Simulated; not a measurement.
# Si (Fd-3m): Te_Si, q = 0

One charge state (0) of a substitutional impurity in Si (Fd-3m), run in a cell of 64 host atoms with 1 Si taken out and 1 Te put in.

Method: plane-wave PAW DFT, PBE; relaxation and single points of a defect supercell.

Most raw output is cut from this account.

## Step 1: Set-up

The cell holds 64 atoms: 63 Si and 1 Te. Its edges and angles: a = 10.940 Å, b = 10.940 Å, c = 10.940 Å, α = 90.0°, β = 90.0°, γ = 90.0°. It derives from Si (space group Fd-3m). Nearest the centre at fractional (0.500, 0.500, 0.500): Te57 at 0.00 Å, Si38 at 2.37 Å, Si61 at 2.37 Å, Si23 at 2.37 Å, Si16 at 2.37 Å, Si44 at 3.87 Å, Si28 at 3.87 Å, Si42 at 3.87 Å.

Structure file:

```xyz
64
Lattice="10.9396 0.0000 0.0000 0.0000 10.9396 0.0000 0.0000 0.0000 10.9396" Properties=species:S:1:pos:R:3 pbc="T T T"
Si    0.0000    0.0000    0.0000
Si    0.0000    2.7349    2.7349
Si    2.7349    0.0000    2.7349
Si    2.7349    2.7349    0.0000
Si    1.3674    1.3674    1.3674
Si    1.3674    4.1023    4.1023
Si    4.1023    1.3674    4.1023
Si    4.1023    4.1023    1.3674
Si    0.0000    0.0000    5.4698
Si    0.0000    2.7349    8.2047
Si    2.7349    0.0000    8.2047
Si    2.7349    2.7349    5.4698
Si    1.3674    1.3674    6.8372
Si    1.3674    4.1023    9.5721
Si    4.1023    1.3674    9.5721
Si    4.1023    4.1023    6.8372
Si    0.0000    5.4698    0.0000
Si    0.0000    8.2047    2.7349
Si    2.7349    5.4698    2.7349
Si    2.7349    8.2047    0.0000
Si    1.3674    6.8372    1.3674
Si    1.3674    9.5721    4.1023
Si    4.1023    6.8372    4.1023
Si    4.1023    9.5721    1.3674
Si    0.0000    5.4698    5.4698
Si    0.0000    8.2047    8.2047
Si    2.7349    5.4698    8.2047
Si    2.7349    8.2047    5.4698
Si    1.3674    6.8372    6.8372
Si    1.3674    9.5721    9.5721
Si    4.1023    6.8372    9.5721
Si    4.1023    9.5721    6.8372
Si    5.4698    0.0000    0.0000
Si    5.4698    2.7349    2.7349
Si    8.2047    0.0000    2.7349
Si    8.2047    2.7349    0.0000
Si    6.8372    1.3674    1.3674
Si    6.8372    4.1023    4.1023
Si    9.5721    1.3674    4.1023
Si    9.5721    4.1023    1.3674
Si    5.4698    0.0000    5.4698
Si    5.4698    2.7349    8.2047
Si    8.2047    0.0000    8.2047
Si    8.2047    2.7349    5.4698
Si    6.8372    1.3674    6.8372
Si    6.8372    4.1023    9.5721
Si    9.5721    1.3674    9.5721
Si    9.5721    4.1023    6.8372
Si    5.4698    5.4698    0.0000
Si    5.4698    8.2047    2.7349
Si    8.2047    5.4698    2.7349
Si    8.2047    8.2047    0.0000
Si    6.8372    6.8372    1.3674
Si    6.8372    9.5721    4.1023
Si    9.5721    6.8372    4.1023
Si    9.5721    9.5721    1.3674
Te    5.4698    5.4698    5.4698
Si    5.4698    8.2047    8.2047
Si    8.2047    5.4698    8.2047
Si    8.2047    8.2047    5.4698
Si    6.8372    6.8372    6.8372
Si    6.8372    9.5721    9.5721
Si    9.5721    6.8372    9.5721
Si    9.5721    9.5721    6.8372
```

The host's dielectric constants go in as inputs: 12.98 for the electrons alone, 12.98 with the ions, from a response run on this crystal (DFPT, PBE) at that run's own cell.

The cell's shortest repeat is 10.9 Å.

The run is spin-polarised, with the moment locked to 2 μB.

## Step 2: Relaxing the atoms, PBE

Random displacements of about 0.05 Å break the site symmetry at the start, so that the relaxation can reach a distorted minimum if there is one. Forces are taken at the zone centre alone. The moment is locked at 2 μB to get this spin state; other moments, where tried, are runs of their own.

q0_M2.relax_smeared/input.yaml

```yaml
crystal:
  lattice:
    - [5.46978413, 0.0, 0.0]
    - [0.0, 5.46978413, 0.0]
    - [0.0, 0.0, 5.46978413]
  atoms:
    - { symbol: Si, position: [0.0, 0.0, 0.0] }
    - { symbol: Si, position: [0.0, 0.5, 0.5] }
    - { symbol: Si, position: [0.5, 0.0, 0.5] }
    - { symbol: Si, position: [0.5, 0.5, 0.0] }
    - { symbol: Si, position: [0.25, 0.25, 0.25] }
    - { symbol: Si, position: [0.25, 0.75, 0.75] }
    - { symbol: Si, position: [0.75, 0.25, 0.75] }
    - { symbol: Si, position: [0.75, 0.75, 0.25] }
  supercell: [2, 2, 2]
  defects: [{ substitution: { at: 56, symbol: Te } }]
basis:
  ecutwfc: 420
  xc_grid: 2
hamiltonian:
  xc: pbe
kpoints:
  mp_grid: { grid: [1, 1, 1] }
magnetization:
  spin_polarized: true
  initial_magnetization: 2
  spin_locking: { lock_magnetization: hard }
scf:
  occupations: { method: fermi_dirac, width: 0.01 }
  max_iter: 60
output:
  forces: true
  charged_corrections: { epsilon: 12.98, static_epsilon: 12.98 }
relax:
  f_tol: 0.01
  max_steps: 80
  random_displacement: { amplitude: 0.05, seed: 2972 }
checkpoint:
  write: "../q0_M2.relax_smeared.run"
  compress: false
  write_wavefunctions: true
  write_every: 100000
```

Run with:

```
$ dft run input.yaml --threads 4 --pin off --max-ram 9420MiB --backend cpu --events-out ev --progress --plain --runs-dir out
```

It took 2.2 min on 4 threads of Arm Neoverse V2, shared host; peak memory 1.8 GiB.

Relaxation path:

```csv
step,energy less that of the first step (eV),largest force component (eV/Å)
1,0.0000,2.6939
2,-2.4605,0.8183
3,-2.7941,0.3537
4,-2.8295,0.0979
5,-2.8005,0.4518
6,-2.8343,0.0571
7,-2.8195,0.2948
8,-2.8380,0.0938
9,-2.8318,0.1910
10,-2.8411,0.0640
11,-2.8418,0.0357
12,-2.8422,0.0116
13,-2.8423,0.0028
```

Relaxation steps 5, 7, 9 were tried and not accepted.

The atoms that moved most (Å, from the sites as typed, ahead of the random displacement, the mean shift of all atoms taken out):

```csv
atom,dx,dy,dz,length
Si38,0.189,-0.179,-0.179,0.316
Si16,-0.179,-0.178,0.189,0.315
Si23,-0.178,0.188,-0.178,0.315
Si61,0.155,0.155,0.156,0.269
Te57,-0.041,-0.042,-0.042,0.073
Si42,0.016,-0.031,0.047,0.059
Si44,0.047,-0.031,0.016,0.059
Si27,-0.031,0.017,0.047,0.059
```

The largest force component ends at 0.0028 eV/Å, within the tolerance of 0.01 eV/Å. The energy fell by 2.84 eV, counted from the randomly displaced start.

Neighbours of Te57 at the end:

```csv
atom,distance (Å)
Si23,2.660
Si16,2.661
Si38,2.661
Si61,2.711
Si34,3.846
Si12,3.846
Si19,3.846
Si44,3.924
Si51,3.924
Si50,3.924
Si42,3.924
Si28,3.925
Si27,3.925
Si60,3.979
Si59,3.979
Si58,3.980
```

## Step 3: Levels and charges at this geometry

The relaxed structure is kept and the sampling changed to a 2×2×2 shifted mesh. This run also reports how far each state near the gap is spread, and the spin density at the nuclei.

The sampling is now a 2×2×2 shifted mesh.

q0_M2.point/input.yaml

```yaml
crystal:
  checkpoint: "../q0_M2.relax_smeared.run"
  host: checkpoint
basis:
  ecutwfc: 420
  xc_grid: 2
hamiltonian:
  xc: pbe
kpoints:
  mp_grid: { grid: [2, 2, 2], shift: [0.5, 0.5, 0.5] }
magnetization:
  spin_polarized: true
  initial_magnetization: 2
  spin_locking: { lock_magnetization: hard }
scf:
  occupations: { method: fermi_dirac, width: 0.01 }
  max_iter: 60
output:
  forces: true
  eigenvalues: true
  charged_corrections:
    epsilon: 12.98
    static_epsilon: 12.98
    defect_position: [0.5, 0.5, 0.5]
  eigenstates: { localisation: true }
  populations: true
  efg: {}
  band_densities: [{ bands: [v1, v1] }, { bands: [c1, c1] }]
  write_density: true
  write_potential: true
  volumetric_format: npy
checkpoint:
  read: "../q0_M2.relax_smeared.run"
  write: "../q0_M2.point.run"
  compress: false
  write_wavefunctions: false
  write_every: 100000
```

It took 3 min on 4 threads; peak memory 5.2 GiB; 11 min of CPU time.

Under PBE at a 2×2×2 shifted mesh the largest force component on this structure is 0.15 eV/Å, so it isn't at rest in these settings.

From eigenstates.tsv, first k-point; energies on the run's zero. The participation number counts the atoms that a state is spread over, of 64; bands count from 0.

```csv
spin,band,energy (eV),occupation,participation,largest share on,share
down,127,5.064,1.00,62.0,Si6,0.02
down,128,5.375,1.00,53.2,Si1,0.04
down,129,5.375,1.00,53.2,Si1,0.04
down,130,5.401,1.00,53.3,Si9,0.03
down,131,5.845,1.00,63.1,Si17,0.02
down,132,5.845,1.00,63.1,Si33,0.02
down,133,6.779,0.00,33.1,Si16,0.08
down,134,7.126,0.00,63.0,Te57,0.02
down,135,7.127,0.00,63.0,Si38,0.02
down,136,7.369,0.00,50.7,Si61,0.06
down,137,7.481,0.00,58.0,Si16,0.04
up,129,5.358,1.00,52.9,Si1,0.04
up,130,5.386,1.00,53.4,Si9,0.03
up,131,5.829,1.00,63.1,Si17,0.02
up,132,5.829,1.00,63.1,Si33,0.02
up,133,6.647,1.00,29.7,Si16,0.08
up,134,7.075,0.30,62.6,Te57,0.03
up,135,7.075,0.30,62.6,Si38,0.03
up,136,7.283,0.00,47.0,Si61,0.07
up,137,7.413,0.00,55.5,Si16,0.05
up,138,7.413,0.00,55.5,Si23,0.05
up,139,7.561,0.00,53.6,Si61,0.04
```

Löwdin populations of the atoms near the centre, and their excess over far atoms of the same element, which can also hold differences between inequivalent host sites (the log counts sites from 0):

```csv
atom,distance from the centre (Å),electrons,excess
Te57,0.07,15.621,-
Si61,2.64,3.961,-0.003
Si23,2.68,3.945,-0.019
Si38,2.68,3.945,-0.019
Si16,2.69,3.945,-0.019
Si19,3.90,3.969,0.005
Si34,3.91,3.969,0.005
Si12,3.91,3.969,0.005
```

The largest moments in the atoms' spheres: Si61 0.04, Si38 0.04, Si16 0.04, Si23 0.04, Te57 0.03, Si17 0.01 μB.

Contact couplings A = (2/3) μ0 ge μB gN μN ρs / (2S h), for each element's most abundant magnetic isotope:

| atom | isotope | distance from the centre (Å) | contact spin density (e/Å³) | A (MHz) |
| --- | --- | --- | --- | --- |
| Te57 | 125Te | 0.07 | 12.6 | -1323.2 |
| Si61 | 29Si | 2.64 | 0.652 | -42.9 |
| Si33 | 29Si | 7.73 | 0.400 | -26.3 |
| Si17 | 29Si | 7.73 | 0.400 | -26.3 |
| Si9 | 29Si | 7.72 | 0.399 | -26.3 |
| Si16 | 29Si | 2.69 | 0.343 | -22.6 |
| Si23 | 29Si | 2.68 | 0.343 | -22.6 |
| Si38 | 29Si | 2.68 | 0.341 | -22.5 |
| Si45 | 29Si | 4.55 | 0.339 | -22.3 |
| Si53 | 29Si | 4.54 | 0.339 | -22.3 |

Spin density in the ac plane at fractional y = 0.500, through the centre, with atoms of Si and Te within 0.45 Å of it.

Ten even steps from '_' (-4.62 × 1e-3 e/Å³) to '@' (7.66 × 1e-3 e/Å³), each cell a mean:
```
==++++====================================================++++
++++++==++++====================================++++++====++++
====++++++++++======++++========================++++**++++====
====++++**++++++++++++++======================++**##****++====
==++++++****++==++++++==========================**##**++++++==
====++++++++++==============++++++++++============++++++======
======================++++++++++++++++++++====================
==================++********++++==++******++==================
================++**######++========++******++================
================++******++++++**++====++****++++==============
==============++++++++++==##@@@@@@%%======++++++==============
--============++++++++==++@@**__--@@**====++++++==============
================++++++++**@@##::++@@**====++++++==============
================++++++++++##@@@@@@##++++****++++==============
================++********++++++++==++####**++================
================++**####**++++====++**####**++====++++++======
======++========++********++++++++++******++====++++++========
======++++++========++++++++++++++++++++++========++++========
======++++++++====================================++++========
======++++++**++++============================++****++++++====
========++++++++++============================++++****++++====
==========++++++++============================++++++++++++====
++++============================================++++++====++++
==++++========================--========================++++==
```
Columns run along a (10.9 Å), rows up along c (10.9 Å). Atoms in or near the plane, at fractional coordinates: Si at (0.00, 0.00), Si at (0.25, 0.25), Si at (0.00, 0.50), Si at (0.25, 0.75), Si at (0.50, 0.00), Si at (0.75, 0.25), Te at (0.50, 0.50), Si at (0.75, 0.75).

Electrostatic potential energy in the ac plane at fractional y = 0.500, through the centre, with atoms of Si and Te within 0.45 Å of it. With pseudopotentials it is smooth inside the atoms' cores, unlike the true potential.

Ten even steps from '0' (-49 eV) to '9' (10 eV), each cell a mean:
```
0269999999999620048999999999841
5789999999999875689999999999986
9999999999999999999999999999999
9999998888999999999999888899999
9999985225899999999997423689999
9999961002799999999985000489999
9999973004799999999986201589999
9999987668999999999998767899999
9999999999999999999999999999999
8899999999999877789999999999998
2579999999998678768999999999863
0168999999997699976999999999730
0269999999997699977999999999841
5789999999998766668999999999986
9999999999999988899999999999999
9999998889999999999999888999999
9999985336899999999998534789999
9999962002799999999985000489999
9999973003799999999986101489999
9999987557899999999998656799999
9999999999999999999999999999999
8899999999999988899999999999998
2579999999999852368999999999863
0168999999999610038999999999730
```
Columns run along a (10.9 Å; values clipped at the 3rd and 97th percentile), rows up along c (10.9 Å). Atoms in or near the plane, at fractional coordinates: Si at (0.00, 0.00), Si at (0.25, 0.25), Si at (0.00, 0.50), Si at (0.25, 0.75), Si at (0.50, 0.00), Si at (0.75, 0.25), Te at (0.50, 0.50), Si at (0.75, 0.75).

Valence density in the ac plane at fractional y = 0.500, through the centre, with atoms of Si and Te within 0.45 Å of it. It is the smooth field of the valence electrons, not physical close to the nuclei.

Values in units of 1e0 e/Å³, 13 rows by 16 columns, each cell a mean:
```
0.3 0.3 0.1 0.0 0.0 0.1 0.2 0.3 0.3 0.3 0.1 0.0 0.0 0.1 0.2 0.3
0.2 0.2 0.2 0.2 0.2 0.2 0.2 0.2 0.2 0.2 0.2 0.2 0.2 0.2 0.2 0.2
0.0 0.1 0.3 0.3 0.3 0.3 0.1 0.0 0.0 0.1 0.2 0.3 0.3 0.3 0.1 0.0
0.0 0.1 0.3 0.3 0.3 0.3 0.1 0.0 0.0 0.1 0.2 0.3 0.3 0.3 0.1 0.0
0.1 0.1 0.2 0.2 0.2 0.2 0.1 0.1 0.1 0.1 0.2 0.2 0.2 0.2 0.2 0.1
0.3 0.3 0.1 0.1 0.0 0.1 0.3 1.6 2.0 0.4 0.1 0.1 0.1 0.1 0.2 0.3
0.2 0.3 0.1 0.0 0.0 0.1 0.5 7.2 8.9 0.8 0.1 0.0 0.0 0.1 0.3 0.3
0.3 0.2 0.1 0.1 0.1 0.1 0.3 1.0 1.2 0.3 0.1 0.1 0.1 0.1 0.2 0.3
0.1 0.1 0.2 0.3 0.3 0.2 0.1 0.1 0.1 0.1 0.2 0.3 0.3 0.3 0.1 0.1
0.0 0.1 0.3 0.3 0.2 0.3 0.1 0.0 0.0 0.1 0.2 0.3 0.2 0.3 0.1 0.0
0.1 0.1 0.2 0.3 0.3 0.3 0.1 0.1 0.1 0.1 0.2 0.3 0.3 0.3 0.1 0.1
0.2 0.2 0.2 0.1 0.1 0.1 0.2 0.2 0.2 0.2 0.2 0.1 0.1 0.1 0.2 0.2
0.3 0.3 0.1 0.0 0.0 0.1 0.3 0.3 0.3 0.3 0.1 0.0 0.0 0.1 0.3 0.3
```
Columns run along a (10.9 Å), rows up along c (10.9 Å). Atoms in or near the plane, at fractional coordinates: Si at (0.00, 0.00), Si at (0.25, 0.25), Si at (0.00, 0.50), Si at (0.25, 0.75), Si at (0.50, 0.00), Si at (0.75, 0.25), Te at (0.50, 0.50), Si at (0.75, 0.75).

## Step 4: A twin run

The same structure is run with another model, to see what that does to the forces and levels; the change is named below.

q0_M2.try0/input.yaml

```yaml
crystal:
  lattice:
    - [10.93956825, 0.0, 0.0]
    - [0.0, 10.93956825, 0.0]
    - [0.0, 0.0, 10.93956825]
  atoms:
    - { symbol: Si, position: [-0.00013847, -0.00014763, 0.00052652] }
    - { symbol: Si, position: [-0.00101541, 0.25016188, 0.25086212] }
[... 9 atom lines left out ...]
    - { symbol: Si, position: [0.24728944, 0.24726794, 0.49821247] }
[... 3 atom lines left out ...]
    - { symbol: Si, position: [0.35841463, 0.3583827, 0.64269257] }
[... 2 atom lines left out ...]
    - { symbol: Si, position: [0.24728454, 0.49748381, 0.24796733] }
[... 3 atom lines left out ...]
    - { symbol: Si, position: [0.35844148, 0.64191556, 0.35910621] }
[... 10 atom lines left out ...]
    - { symbol: Si, position: [0.49752621, 0.24724608, 0.24794699] }
[... 3 atom lines left out ...]
    - { symbol: Si, position: [0.64204682, 0.35832139, 0.35900497] }
[... 11 atom lines left out ...]
    - { symbol: Si, position: [0.50123822, 0.75397584, 0.24755374] }
    - { symbol: Si, position: [0.75401791, 0.50120534, 0.24752696] }
[... 5 atom lines left out ...]
    - { symbol: Te, position: [0.49594717, 0.49581977, 0.49654032] }
    - { symbol: Si, position: [0.4974248, 0.75307324, 0.75376499] }
[... 1 atom line left out ...]
    - { symbol: Si, position: [0.75307878, 0.753073, 0.49811395] }
    - { symbol: Si, position: [0.63892383, 0.63890563, 0.63963009] }
[... 2 atom lines left out ...]
    - { symbol: Si, position: [0.87522141, 0.87518021, 0.62602602] }
  host:
    repeats: [2, 2, 2]
    atoms:
      - { symbol: Si, position: [0.0, 0.0, 0.0] }
      - { symbol: Si, position: [0.0, 0.5, 0.5] }
      # ... 6 more atoms of the perfect host
basis:
  ecutwfc: 420
  xc_grid: 2
hamiltonian:
  xc: revpbe
kpoints:
  mp_grid: { grid: [1, 1, 1] }
magnetization:
  spin_polarized: true
  initial_magnetization: 2
  spin_locking: { lock_magnetization: hard }
scf:
  occupations: { method: fermi_dirac, width: 0.01 }
  convergence: { dr2_threshold: 1.0e-08 }
  max_iter: 60
output:
  forces: true
  eigenvalues: true
  charged_corrections:
    epsilon: 12.98
    static_epsilon: 12.98
    defect_position: [0.5, 0.5, 0.5]
```

Elapsed: 18 s, on 4 threads; peak memory 1.8 GiB; 72 s of CPU time.

The run converged with other settings, drawn as a test and not checked for convergence; the results below rest on the first set.

What was changed: scf.convergence.dr2_threshold = 1e-08 and hamiltonian.xc = "revpbe" (was "pbe").

From the caveats of place-levels on the PBE run of this state at a 2×2×2 shifted mesh, each cut to its opening words:

- charge 0 (2 μB): its moments are held at its close (magnetization.spin_locking), by a field of 0.144 eV a Bohr magneton, and its energy and levels are of the state that this [...]

## Step 5: Summary of results

* charge: 0
* total moment: 2.00 μB, locked in the input
* energy over the lowest state of this charge, uncorrected: 0.26 eV
* energy gained in the first finished relaxation of this state as set up: 2.84 eV, from the randomly displaced start
* largest displacement from the ideal sites: 0.32 Å
* neighbours of Te57: Si 2.66, Si 2.66, Si 2.66, Si 2.71, Si 3.85, Si 3.85, Si 3.85 Å
* move of Te57 off its site: 0.07 Å
* states at the filling edge: filled in part

At charge 0 the cell relaxes by 2.84 eV from its start (a figure that depends in part on that start) in its first finished relaxation; after the last one (PBE) atoms stand up to 0.32 Å from the ideal sites. place-levels (PBE) holds charge 0 at 0 μB (lowest) and 2 μB (0.26 eV over the lowest), and puts (+1/0) at 0.49 eV above the valence top, with a gap of 0.61 eV. Another run of this charge, with another spin or start, lies 0.26 eV lower under PBE at a 2×2×2 shifted mesh, so this is not the ground state. The energy fell by 2.842 eV from the randomly displaced start; against the sites as typed, Si38 ends farthest off, by 0.32 Å, once the mean shift is taken out. Under PBE at a 2×2×2 shifted mesh, some levels at the filling edge are filled in part, under a smearing of 0.01 eV. Limits: PBE makes the gap too small and tends to spread out bound carriers; spin–orbit coupling, which can matter with heavy atoms, is left out; force components of up to 0.15 eV/Å remain in a run at the final settings.

[Logs are printed without paths, hosts, clocks, repeated set-up lines and the standing remarks that a program may print on its own settings, such as how far it seeks lower states.]

[Hosts, paths, dates, database ids (printed as entryN), source tags and the programs' standing remarks are cut or masked in the printed files.]

[A defect's name tells the site on which it was built; relaxed atoms can leave that site.]

[For some hosts the program warned that the k-mesh of the response run may be too coarse for force constants and the static dielectric constant; such warnings are not shown here.]
